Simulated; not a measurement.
# Cost against accuracy in the optics of Te2Pt (model structure)

Settings are changed, step by step, from a base run on Te2Pt (model structure). The structure is a model built here, which may or may not match a known phase.

Program: an electronic-structure code. Level of theory: DFT, PBE, plane-wave PAW, default files, scalar-relativistic, independent-particle optical response without local fields. Results are calculated unless marked as measured.

This is a report of a sequence of runs, with most program output left out.

**1. Starting point**

The cell holds 3 atoms: 1 Pt and 2 Te. Its edges and angles: a = 4.045 Å, b = 4.045 Å, c = 29.298 Å, α = 90.0°, β = 90.0°, γ = 120.0°. All Se replaced by Te in a single layer of PtSe2. Vacuum lies along c. The height across the vacuum is the one that the program set for its solve, not the one typed.

Coordinates:

```cif
data_structure
_symmetry_space_group_name_H-M 'P 1'
_symmetry_Int_Tables_number 1
_cell_length_a 4.0449
_cell_length_b 4.0449
_cell_length_c 29.2982
_cell_angle_alpha 90.000
_cell_angle_beta 90.000
_cell_angle_gamma 120.000
_cell_volume 415.13
loop_
_atom_site_label
_atom_site_type_symbol
_atom_site_fract_x
_atom_site_fract_y
_atom_site_fract_z
_atom_site_occupancy
Pt1 Pt 0.33333 0.66667 0.31625 1
Te2 Te 0.00000 0.00000 0.36316 1
Te3 Te 0.66667 0.33333 0.26933 1
```

**2. Relaxation**

Spectra hang on bond lengths, so the cell is first brought to its minimum.

This step: DFT, PBE, plane-wave PAW, default files, scalar-relativistic, relaxation.

Contents of input.yaml:

```yaml
crystal:
  lattice:
    - [4.04489787, 0.0, 0.0]
    - [-2.02244894, 3.50298431, 0.0]
    - [0.0, 0.0, 18.531]
  atoms:
    - { symbol: Pt, position: [0.33333333, 0.66666667, 0.5] }
    - { symbol: Te, position: [0.0, 0.0, 0.57417562] }
    - { symbol: Te, position: [0.66666667, 0.33333333, 0.42582438] }
  periodic: [true, true, false]
kpoints:
  mp_grid: { grid: [8, 8, 1] }
scf:
  occupations: { method: fermi_dirac, width: 0.05 }
hamiltonian:
  xc: pbe
  pseudopotentials: { kind: paw }
output:
  forces: true
  stress: true
relax:
  f_tol: 0.02
  max_steps: 50
  cell: {}
```

The run is started by

```bash
$ dft run input.yaml --threads 4 --pin off --max-ram 8192MiB --backend cpu --events-out ev --progress --plain --runs-dir out
```

Wall time 7.3 s (4 threads of Arm Neoverse V2, shared host); peak memory 0.77 GiB.

With the open boundary the program solves in a cell lengthened to 29.3 Å along the normal; volumes below are of that cell.

The steps of the relaxation:

```csv
step,energy less that of the first step (eV),largest force component (eV/Å),volume (Å³)
1,0.0000,0.0460,415.13
2,0.0007,0.1833,409.92
3,-0.0024,0.0210,411.57
4,-0.0026,0.0077,410.69
5*,-0.0024,0.0077,410.69
```

Relaxation steps marked * repeat the geometry before them on a plane-wave basis chosen anew for their cell, so energy and pressure can jump there. Relaxation step 2 was tried and not accepted.

Forces are held to the 12 operations that the run works with; a distortion that breaks them can't arise in this run.

```csv
cell as run,before,after,change
a (Å),4.045,4.023,-0.5 %
b (Å),4.045,4.023,-0.5 %
```

The atoms that moved most (Å, along periodic axes as changes of fractional coordinates times the final cell, across vacuum about the mean position):

```csv
atom,dx,dy,dz,length
Te2,0.000,0.000,0.016,0.016
Te3,0.000,0.000,-0.016,0.016
```

The relaxed structure:

```
Pt Te
1.0
     4.02322    0.00000    0.00000
    -2.01161    3.48421    0.00000
     0.00000    0.00000   29.29819
Pt Te
1 2
Direct
  0.33333 0.66667 0.31625
  0.00000 0.00000 0.36372
  0.66667 0.33333 0.26878
```

The relaxation ends with a largest force component of 0.0077 eV/Å.

**3. Spectrum**

With the density converged, the vertical transitions are summed over the zone.

This step: DFT, PBE, plane-wave PAW, default files, scalar-relativistic, independent-particle optical response without local fields.

Contents of input.yaml:

```yaml
crystal:
  lattice:
    - [4.0232165229, 2.9e-09, 0.0]
    - [-2.0116082639, 3.4842077123, 0.0]
    - [0.0, 0.0, 17.78]
  atoms:
    - { symbol: Pt, position: [0.3333333333, 0.6666666667, 0.5] }
    - { symbol: Te, position: [0.0, 0.0, 0.5782213875] }
    - { symbol: Te, position: [0.6666666667, 0.3333333333, 0.4217786125] }
kpoints:
  mp_grid: { grid: [8, 8, 1] }
scf:
  occupations: { method: fixed }
hamiltonian:
  xc: pbe
  pseudopotentials: { kind: paw }
output:
  optics:
    e_range: [0, 12]
    de: 0.05
    sigma: 0.05
    nscf_kmesh: { grid: [15, 15, 1] }
    bands: { spectra_wanted_up_to: 12 }
```

The job ended after 26 s (4 threads; peak memory 1.1 GiB).

Read-outs, printed or worked out from the files:

* static polarisability along x: 12.64 Å
* onset (0.5 % absorbance, or the direct gap if higher): 1.041 eV
* strongest absorbance peak: 5.172 eV
* peak absorbance: 22.56 %
* least direct gap on the mesh: 1.041 eV
* bands summed: 64
* spectra valid up to: 17.28 eV
* program's estimate of the k-sum error in Im epsilon: 0.07 %
* electrons in the f-sum: 23.44

The absorbance of the free sheet, E ∥ x or y has structure finer than the step of the table below, so its rows give means over 0.25 eV, whole bins alone (the curve runs from 0 to 12 eV). Peaks (eV: height): 1.350: 20.8, 2.300: 14.9, 2.700: 13.9, 3.450: 15.1, 4.700: 18.8, 5.150: 22.2, 5.850: 14.7.

Absorbance of the free sheet, E ∥ x or y against photon energy; means over each step:

```csv
photon energy (eV),"absorbance of the free sheet, E ∥ x or y (%)"
0.75,5.6e-5
1.00,4.26
1.25,14.7
1.50,16.1
1.75,12.5
2.00,10.3
2.25,12.7
2.50,11.9
2.75,11.4
3.00,7.97
3.25,9.30
3.50,10.5
3.75,5.37
4.00,4.89
4.25,5.23
4.50,10.1
4.75,16.1
5.00,16.0
5.25,19.1
5.50,14.9
5.75,12.8
6.00,12.2
6.25,8.55
6.50,6.63
6.75,5.42
7.00,6.27
7.25,5.14
7.50,4.89
7.75,4.53
8.00,5.53
8.25,6.72
8.50,7.88
8.75,8.43
9.00,7.73
9.25,7.94
9.50,9.00
9.75,9.86
10.00,11.2
10.25,10.0
10.50,8.22
10.75,8.67
11.00,8.29
11.25,8.02
11.50,6.46
11.75,7.51
```

**4. Functional LDA**

The cell stays as it is, so only the potential changes with the functional.

This step: DFT, LDA, plane-wave PAW, default files, scalar-relativistic, independent-particle optical response without local fields.

input.yaml: that of step 3 with these lines changed.

```diff
@@ -14,3 +14,3 @@
 hamiltonian:
-  xc: pbe
+  xc: lda
   pseudopotentials: { kind: paw }
```

The job ended after 26 s (4 threads; peak memory 1.1 GiB; 1.7 min of CPU time).

Numbers from this step:

```
static polarisability along x                         : 13.52 Å
onset (0.5 % absorbance, or the direct gap if higher) : 0.9870 eV
strongest absorbance peak                             : 5.096 eV
peak absorbance                                       : 21.71 %
least direct gap on the mesh                          : 0.9870 eV
bands summed                                          : 63
spectra valid up to                                   : 17.27 eV
electrons in the f-sum                                : 23.32
```

The absorbance of the free sheet has structure finer than the step of the table below, so its rows give means over 0.5 eV, whole bins alone (the curve runs from 0 to 12 eV). Peaks (eV: height): base run 1.35: 20.8, 2.30: 14.9, 2.70: 13.9, 3.45: 15.1, 4.70: 18.8, 5.15: 22.2, 5.85: 14.7; functional LDA 1.30: 21.0, 2.25: 15.0, 2.60: 13.8, 3.40: 15.2, 4.60: 19.6, 5.10: 21.7, 10.00: 11.0.

The runs together. Absorbance of the free sheet against photon energy; means over each step:

```csv
photon energy (eV),base run (%),functional LDA (%)
0.5,0,0
1.0,5.07,6.84
1.5,15.7,15.5
2.0,11.0,10.7
2.5,12.7,12.6
3.0,8.52,8.36
3.5,9.07,8.70
4.0,4.97,5.45
4.5,11.0,12.8
5.0,16.8,16.6
5.5,14.7,14.3
6.0,11.8,11.1
6.5,6.70,6.36
7.0,5.87,5.44
7.5,4.77,4.79
8.0,5.36,5.65
8.5,7.80,7.79
9.0,7.91,7.69
9.5,9.08,8.86
10.0,10.8,10.1
10.5,8.62,8.97
11.0,8.45,8.17
11.5,6.96,6.57
```

The static polarisability goes from 12.6 to 13.5 Å, the least direct gap goes from 1.04 to 0.987 eV, the onset goes from 1.04 to 0.987 eV and the strongest peak goes from 5.17 to 5.10 eV, at about the same cost.

**5. Sum at the mesh points, 13×13×1**

How good is the plain sum over mesh points?

This step: DFT, PBE, plane-wave PAW, default files, scalar-relativistic, independent-particle optical response without local fields.

input.yaml: that of step 4 with these lines changed.

```diff
@@ -14,3 +14,3 @@
 hamiltonian:
-  xc: lda
+  xc: pbe
   pseudopotentials: { kind: paw }
@@ -21,3 +21,4 @@
     sigma: 0.05
-    nscf_kmesh: { grid: [15, 15, 1] }
+    nscf_kmesh: { grid: [13, 13, 1] }
+    kdotp_interpolation: "off"
     bands: { spectra_wanted_up_to: 12 }
```

Wall time 12 s (4 threads); peak memory 0.75 GiB.

Numbers from this step:

| Property | Result |
| --- | --- |
| static polarisability along x | 12.47 Å |
| least direct gap on the mesh | 1.100 eV |
| bands summed | 64 |
| spectra valid up to | 17.35 eV |
| electrons in the f-sum | 23.44 |

The sum runs over mesh points 0.14 Å⁻¹ apart with no interpolation, so peaks are partly noise of the mesh and static values carry its error.

The absorbance of the free sheet has structure finer than the step of the table below, so its rows give means over 0.25 eV, whole bins alone (the curve runs from 0 to 12 eV). Peaks (eV: height): base run 1.350: 20.8, 2.300: 14.9, 2.700: 13.9, 3.450: 15.1, 4.700: 18.8, 5.150: 22.2, 5.850: 14.7; sum at the mesh points, 13×13×1 1.200: 17.6, 1.400: 28.5, 2.050: 19.9, 2.350: 16.0, 2.600: 18.0, 4.650: 19.9, 5.150: 30.6.

The runs together. Table of absorbance of the free sheet by photon energy; means over each step:

```csv
photon energy (eV),base run (%),"sum at the mesh points, 13×13×1 (%)"
0.75,5.6e-5,0
1.00,4.26,2.95
1.25,14.7,13.2
1.50,16.1,20.4
1.75,12.5,5.36
2.00,10.3,15.2
2.25,12.7,10.3
2.50,11.9,11.0
2.75,11.4,12.1
3.00,7.97,7.00
3.25,9.30,10.8
3.50,10.5,8.89
3.75,5.37,4.89
4.00,4.89,5.87
4.25,5.23,3.95
4.50,10.1,12.3
4.75,16.1,14.1
5.00,16.0,13.5
5.25,19.1,23.0
5.50,14.9,11.9
5.75,12.8,12.5
6.00,12.2,12.0
6.25,8.55,9.42
6.50,6.63,6.41
6.75,5.42,5.85
7.00,6.27,5.31
7.25,5.14,5.99
7.50,4.89,4.31
7.75,4.53,4.71
8.00,5.53,5.40
8.25,6.72,6.92
8.50,7.88,7.24
8.75,8.43,8.98
9.00,7.73,7.36
9.25,7.94,8.26
9.50,9.00,8.47
9.75,9.86,10.7
10.00,11.2,10.1
10.25,10.0,10.2
10.50,8.22,8.26
10.75,8.67,9.21
11.00,8.29,8.00
11.25,8.02,6.88
11.50,6.46,7.71
11.75,7.51,7.22
```

The static polarisability goes from 12.6 to 12.5 Å and the least direct gap goes from 1.04 to 1.10 eV, in 46 % of the base run's time.

**6. One more variant**

In this try the input is made faulty on purpose, to show what that does.

input.yaml: that of step 5 with these lines changed.

```diff
@@ -13,2 +13,3 @@
   occupations: { method: fixed }
+  max_iter: 60
 hamiltonian:
@@ -21,4 +22,4 @@
     sigma: 0.05
-    nscf_kmesh: { grid: [13, 13, 1] }
-    kdotp_interpolation: "off"
+    nscf_kmesh: { grid: [15, 15, 1] }
     bands: { spectra_wanted_up_to: 12 }
+    eta: 2000
```

Wall time 0.02 s (4 threads); peak memory 0.023 GiB.

The run ended with an error.

The program's message: “Error: YAML parse error: error: line 25 column 5: unknown field `eta`, expected one of e_range, de, sigma, scheme, scissors, drude_damping, nscf_kmesh, kdotp_interpolation, bands, direct_gap_floor, of …”

The change that led to it: output.optics.eta = 2000.

The base run's input doesn't have this fault.

**7. Open boundary along the normal**

Images of the sheet along the normal can still act on each other, so their distance or their coupling is changed.

input.yaml: that of step 6 with these lines changed.

```diff
@@ -9,2 +9,3 @@
     - { symbol: Te, position: [0.6666666667, 0.3333333333, 0.4217786125] }
+  periodic: [true, true, false]
 kpoints:
@@ -13,3 +14,2 @@
   occupations: { method: fixed }
-  max_iter: 60
 hamiltonian:
@@ -24,2 +24 @@
     bands: { spectra_wanted_up_to: 12 }
-    eta: 2000
```

The job ended after 48 s (4 threads; peak memory 1.5 GiB).

Numbers from this step:

* static polarisability along x: 12.64 Å
* onset (0.5 % absorbance, or the direct gap if higher): 1.041 eV
* strongest absorbance peak: 5.174 eV
* peak absorbance: 22.26 %
* least direct gap on the mesh: 1.041 eV
* bands summed: 76
* spectra valid up to: 17.67 eV
* electrons in the f-sum: 23.70

The absorbance of the free sheet has structure finer than the step of the table below, so its rows give means over 0.25 eV, whole bins alone (the curve runs from 0 to 12 eV). Peaks (eV: height): base run 1.350: 20.8, 2.300: 14.9, 2.700: 13.9, 3.450: 15.1, 4.700: 18.8, 5.150: 22.2, 5.850: 14.7; open boundary along the normal 1.350: 20.8, 2.300: 14.9, 2.700: 13.9, 3.450: 15.1, 4.700: 18.9, 5.150: 21.8, 5.850: 15.5.

The runs together. Table of absorbance of the free sheet by photon energy; means over each step:

```csv
photon energy (eV),base run (%),open boundary along the normal (%)
0.75,5.6e-5,5.6e-5
1.00,4.26,4.26
1.25,14.7,14.7
1.50,16.1,16.1
1.75,12.5,12.5
2.00,10.3,10.3
2.25,12.7,12.7
2.50,11.9,11.9
2.75,11.4,11.4
3.00,7.97,7.97
3.25,9.30,9.30
3.50,10.5,10.5
3.75,5.37,5.28
4.00,4.89,4.98
4.25,5.23,5.34
4.50,10.1,10.2
4.75,16.1,16.1
5.00,16.0,15.4
5.25,19.1,19.0
5.50,14.9,15.1
5.75,12.8,13.4
6.00,12.2,11.9
6.25,8.55,8.78
6.50,6.63,6.83
6.75,5.42,5.38
7.00,6.27,5.23
7.25,5.14,4.98
7.50,4.89,5.11
7.75,4.53,4.72
8.00,5.53,5.72
8.25,6.72,7.07
8.50,7.88,8.06
8.75,8.43,8.27
9.00,7.73,7.52
9.25,7.94,7.91
9.50,9.00,9.48
9.75,9.86,9.66
10.00,11.2,10.4
10.25,10.0,9.18
10.50,8.22,9.27
10.75,8.67,9.45
11.00,8.29,8.47
11.25,8.02,7.64
11.50,6.46,6.58
11.75,7.51,6.86
```

The static polarisability stays at 12.6 Å, the least direct gap stays at 1.04 eV, the onset stays at 1.04 eV and the strongest peak stays at 5.17 eV, at 1.9 times the base run's time.

**8. Settings drawn wide**

A run with unusual but legal settings.

input.yaml, the sections that differ from step 7:

```yaml
crystal:
  lattice:
    - [4.0232165229, 2.9e-09, 0.0]
    - [-2.0116082639, 3.4842077123, 0.0]
    - [0.0, 0.0, 17.78]
  atoms:
    - { symbol: Pt, position: [0.3333333333, 0.6666666667, 0.5] }
    - { symbol: Te, position: [0.0, 0.0, 0.5782213875] }
    - { symbol: Te, position: [0.6666666667, 0.3333333333, 0.4217786125] }
kpoints:
  mp_grid: { grid: [4, 4, 1] }
scf:
  occupations: { method: fixed }
  eigensolver: { kind: davidson }
basis:
  precision: f64
# hamiltonian, output: as in step 7
```

Wall time 25 s (4 threads); peak memory 1.1 GiB.

The run finished with changed settings (kpoints.mp_grid.grid = [4, 4, 1], scf.eigensolver.kind = "davidson" and basis.precision = "f64"); it serves as a test.

The static polarisability goes from 12.6 to 12.7 Å, the least direct gap goes from 1.04 to 1.05 eV, the onset goes from 1.04 to 1.05 eV and the strongest peak goes from 5.17 to 5.16 eV, at about the same cost.

The absorbance of the free sheet has structure finer than the step of the table below, so its rows give means over 0.25 eV, whole bins alone (the curve runs from 0 to 12 eV). Peaks (eV: height): sound run 1.350: 20.8, 2.300: 14.9, 2.700: 13.9, 3.450: 15.1, 4.700: 18.8, 5.150: 22.2, 5.850: 14.7; this run 1.400: 20.7, 2.250: 14.8, 2.700: 14.0, 3.450: 15.0, 4.650: 19.0, 5.150: 22.2, 5.850: 14.6.

The runs together. Table of absorbance of the free sheet by photon energy; means over each step:

```csv
photon energy (eV),sound run (%),this run (%)
0.75,5.6e-5,4.5e-5
1.00,4.26,4.15
1.25,14.7,14.8
1.50,16.1,16.3
1.75,12.5,12.4
2.00,10.3,10.3
2.25,12.7,12.7
2.50,11.9,11.7
2.75,11.4,11.5
3.00,7.97,8.01
3.25,9.30,9.49
3.50,10.5,10.5
3.75,5.37,5.84
4.00,4.89,4.62
4.25,5.23,4.98
4.50,10.1,9.95
4.75,16.1,16.1
5.00,16.0,16.6
5.25,19.1,18.6
5.50,14.9,14.7
5.75,12.8,13.0
6.00,12.2,12.2
6.25,8.55,8.48
6.50,6.63,6.61
6.75,5.42,5.49
7.00,6.27,6.43
7.25,5.14,5.00
7.50,4.89,4.72
7.75,4.53,4.46
8.00,5.53,5.45
8.25,6.72,6.93
8.50,7.88,7.77
8.75,8.43,8.57
9.00,7.73,7.62
9.25,7.94,8.05
9.50,9.00,8.97
9.75,9.86,9.84
10.00,11.2,11.2
10.25,10.0,9.86
10.50,8.22,8.00
10.75,8.67,8.62
11.00,8.29,8.25
11.25,8.02,8.08
11.50,6.46,6.68
11.75,7.51,7.51
```

**9. Runs side by side**

Missteps, static runs and runs along another axis are left out of this table.

Times are for 4 threads of Arm Neoverse V2, shared host. The runs compared:

```csv
no.,run,static polarisability along x (Å),least direct gap on the mesh (eV),time,memory (GiB)
1,spectrum,12.64,1.041,26 s,1.1
2,functional LDA,13.52,0.9870,26 s,1.1
3,"sum at the mesh points, 13×13×1 (k not converged)",12.47,1.100,12 s,0.75
4,open boundary along the normal,12.64,1.041,48 s,1.5
```

**10. Results**

```json
{
  "static polarisability along x": "12.6 Å",
  "onset (0.5 % absorbance, or the direct gap if higher)": "1.04 eV",
  "strongest absorbance peak": "5.17 eV",
  "peak absorbance": "22.6 %"
}
```

In words: The static polarisability, missteps apart, moves most in “functional LDA” (+7 %) and “sum at the mesh points, 13×13×1” (-1 %). It changes by under 1 % in “open boundary along the normal”. Lines 0.05 eV wide carry a tail of absorption under the direct gap, past the threshold already at 0.96 eV. Across the runs of step 9 the static polarisability along x runs from 12.5 Å (sum at the mesh points, 13×13×1 (k not converged)) to 13.5 Å (functional LDA), while the wall time spans a factor of 4.1. Excitons and phonon-assisted transitions are missing, and so are local fields; PBE gaps are as a rule too small, which pulls the onset down and the polarisability up. In the base run ε includes the program's bounded estimate of what the bands above those summed add. Spin-orbit coupling is left out although heavy atoms are present. In the base run the cell is 17.8 Å high, and the in-plane polarisability is (ε − 1) times that height over 4π; a run in another cell uses its own height.

[Logs are printed without paths, hosts, clocks, repeated set-up lines and the standing remarks that a program may print on its own settings, such as how far it seeks lower states.]

[Hosts, paths, dates, database ids (printed as entryN), source tags and the programs' standing remarks are cut or masked in the printed files.]
